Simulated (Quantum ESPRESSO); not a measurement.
# Magnetic state of MnAu4 from several starts, part 2 of 2

Does MnAu4 prefer parallel or opposed moments, or none?

Quantum ESPRESSO 7.5; LDA; plane waves with GBRV 1.5 LDA potentials, no spin-orbit coupling.

So far, absolute magnetization (μB): step 2 (start 1: ferro +) 4.36.

**4. Run 3, typed as antiferro q=(1/2,1/2,1/2) +−**

The cell is doubled to 10 atoms to hold this order.

File pw.in:

```
&CONTROL
  calculation = 'scf'
  prefix = 'pwscf'
  outdir = './tmp'
  pseudo_dir = './pseudo'
  disk_io = 'nowf'
/
&SYSTEM
  ibrav = 0
  nat = 10
  ntyp = 3
  ecutwfc = 40
  ecutrho = 280
  nbnd = 74
  occupations = 'smearing'
  smearing = 'fd'
  degauss = 0.00734986
  nspin = 2
  starting_magnetization(1) = 0.2333
  starting_magnetization(2) = -0.2333
  starting_magnetization(3) = 0
/
&ELECTRONS
  conv_thr = 2d-08
  electron_maxstep = 150
  mixing_beta = 0.3
/
ATOMIC_SPECIES
Mn1    54.9380 mn_lda_v1.5.uspp.F.UPF
Mn2    54.9380 mn_lda_v1.5.uspp.F.UPF
Au    196.9666 au_lda_v1.uspp.F.UPF
CELL_PARAMETERS angstrom
  -6.5305532958    6.5305532958    4.0021173598
   0.0000000000    0.0000000000    4.0021173598
   0.0000000000    6.5305532958    0.0000000000
ATOMIC_POSITIONS crystal
Mn1     0.0000000000    0.0000000000    0.0000000000
Mn2     0.5000000000    0.0000000000    0.0000000000
Au      0.7046117350    0.7953882600    0.3969332300
Au      0.2046117350    0.7953882600    0.3969332300
Au      0.1015449600    0.3984550400    0.1938433000
Au      0.6015449600    0.3984550400    0.1938433000
Au      0.3984550400    0.6015449600    0.8061567000
Au      0.8984550400    0.6015449600    0.8061567000
Au      0.7953882650    0.2046117400    0.6030667700
Au      0.2953882650    0.2046117400    0.6030667700
K_POINTS automatic
4 8 8 0 0 0
```

On the command line:

```sh
> OMP_NUM_THREADS=1 mpirun -n 4 pw.x -nk 4 -in pw.in > pw.out
```

The log of the run:

```text
     [... lines left out ...]
Program PWSCF v.7.5 starts
     [... lines left out ...]
     number of atoms/cell      =           10
     [... lines left out ...]
     number of electrons       =       118.00
     number of Kohn-Sham states=           74
     kinetic-energy cutoff     =      40.0000  Ry
     charge density cutoff     =     280.0000  Ry
     scf convergence threshold =      2.0E-08
     [... lines left out ...]
      8 Sym. Ops., with inversion, found
     [... lines left out ...]
     number of k points=    46  Fermi-Dirac smearing, width (Ry)=  0.0073
     [... lines left out ...]
     iteration # 14     ecut=    40.00 Ry     beta= 0.30
     [... lines left out ...]
     Magnetic moment per site  (integrated on atomic sphere of radius R)
     atom   1 (R=0.117)  charge= 13.6864  magn=  3.9696
     atom   2 (R=0.117)  charge= 13.6864  magn= -3.9696
     atom   3 (R=0.117)  charge=  9.2753  magn=  0.0182
     atom   4 (R=0.117)  charge=  9.2753  magn= -0.0182
     atom   5 (R=0.117)  charge=  9.2754  magn=  0.0182
     atom   6 (R=0.117)  charge=  9.2754  magn= -0.0182
     atom   7 (R=0.117)  charge=  9.2754  magn= -0.0182
     atom   8 (R=0.117)  charge=  9.2754  magn=  0.0182
     atom   9 (R=0.117)  charge=  9.2753  magn= -0.0182
     atom  10 (R=0.117)  charge=  9.2753  magn=  0.0182
     [... lines left out ...]
     the Fermi energy is    14.6531 ev
!    total energy              =   -1341.68108211 Ry
     estimated scf accuracy    <          8.4E-09 Ry
     smearing contrib. (-TS)   =      -0.00970482 Ry
     [... lines left out ...]
     total magnetization       =    -0.00 Bohr mag/cell
     absolute magnetization    =     8.68 Bohr mag/cell
     convergence has been achieved in  14 iterations
```

The job ended after 5.8 min (4 MPI ranks of Arm Neoverse V1, shared host; peak memory 1.5 GiB).

Spin moment in the atom's sphere by atom:

```tsv
atom	spin moment in the atom's sphere (μB)
Mn1	3.97
Mn2	-3.97
Au3	0.02
Au4	-0.02
Au5	0.02
Au6	-0.02
Au7	-0.02
Au8	0.02
Au9	-0.02
Au10	0.02
```

Numbers from this step:

```yaml
smearing_term_ts: 0.1320 eV
magnetization: 0 μB
absolute_magnetization: 8.678 μB
final_state: antiferromagnetic
```

**5. Start 4: no spin polarisation**

File pw.in:

```
&CONTROL
  calculation = 'scf'
  prefix = 'pwscf'
  outdir = './tmp'
  pseudo_dir = './pseudo'
  disk_io = 'nowf'
/
&SYSTEM
  ibrav = 0
  nat = 5
  ntyp = 2
  ecutwfc = 40
  ecutrho = 280
  nbnd = 39
  occupations = 'smearing'
  smearing = 'fd'
  degauss = 0.00734986
/
&ELECTRONS
  conv_thr = 1d-08
  electron_maxstep = 150
  mixing_beta = 0.3
/
ATOMIC_SPECIES
Mn     54.9380 mn_lda_v1.5.uspp.F.UPF
Au    196.9666 au_lda_v1.uspp.F.UPF
CELL_PARAMETERS angstrom
  -3.2652766479    3.2652766479    2.0010586799
   3.2652766479   -3.2652766479    2.0010586799
   3.2652766479    3.2652766479   -2.0010586799
ATOMIC_POSITIONS crystal
Mn      0.0000000000    0.0000000000    0.0000000000
Au      0.6015449600    0.7953882600    0.3969332300
Au      0.7953882600    0.3984550400    0.1938433000
Au      0.2046117400    0.6015449600    0.8061567000
Au      0.3984550400    0.2046117400    0.6030667700
K_POINTS automatic
8 8 8 0 0 0
```

The log of the run:

```text
     [... lines left out ...]
Program PWSCF v.7.5 starts
     [... lines left out ...]
     number of atoms/cell      =            5
     [... lines left out ...]
     number of electrons       =        59.00
     number of Kohn-Sham states=           39
     kinetic-energy cutoff     =      40.0000  Ry
     charge density cutoff     =     280.0000  Ry
     scf convergence threshold =      1.0E-08
     [... lines left out ...]
      8 Sym. Ops., with inversion, found
     [... lines left out ...]
     number of k points=    78  Fermi-Dirac smearing, width (Ry)=  0.0073
     [... lines left out ...]
     iteration # 22     ecut=    40.00 Ry     beta= 0.30
     [... lines left out ...]
     the Fermi energy is    14.4264 ev
!    total energy              =    -670.71881656 Ry
     estimated scf accuracy    <          1.8E-09 Ry
     smearing contrib. (-TS)   =      -0.02443314 Ry
     [... lines left out ...]
     convergence has been achieved in  22 iterations
```

The job ended after 88 s (4 MPI ranks; peak memory 0.75 GiB).

Numbers from this step:

```
smearing term TS : 0.3324 eV
final state      : non-magnetic (no spin polarisation)
```

**6. Energies of the orders**

An order is kept where moments of 0.15 μB or more survive with the typed signs; meshes match where a doubled cell samples the same k points as the first cell.

Orders:

```tsv
start	final state	typed order kept	energy over the lowest (meV a seeded atom)	largest site moment (μB)	net moment (μB a cell of the first run)	mesh matched	CPU time (s)
ferro +	ferromagnetic	yes	0	3.922	4.086	yes	524.5
antiferro q=(0,0,1/2) +-	antiferromagnetic	yes	81.85	3.95	0	yes	2488
antiferro q=(1/2,1/2,1/2) +-	antiferromagnetic	yes	98.16	3.97	0	yes	1394
no spin polarisation	non-magnetic	-	1754	0	0	yes	351.5
```

**7. Results**

| Item | Value |
| --- | --- |
| lowest state found | ferromagnetic (from ferro +) |
| largest site moment | 3.92 μB |
| next state with moments | antiferromagnetic, 81.8 meV a seeded atom higher |
| state without moments | 1754 meV a seeded atom higher |

Forming the moments gains more than four times the spread of the orders, as local moments do. This is the lowest of 4 collinear or spinless starts, no proof of the ground state. Energies are free energies at an electronic temperature of 1160 K, which lowers moments and differences where the moments are itinerant.

[Logs and program files are shortened in this print: banners, set-up blocks, solver, clock and traceback lines can be left out without a mark of their own.]

[Logs are printed without paths, hosts, clocks, repeated set-up lines and the standing remarks that a program may print on its own settings, such as how far it seeks lower states.]

[Hosts, paths, dates, database ids (printed as entryN), source tags and the programs' standing remarks are cut or masked in the printed files.]

[Where a cell is said to come from a database of computed structures, the database is the Materials Project.]
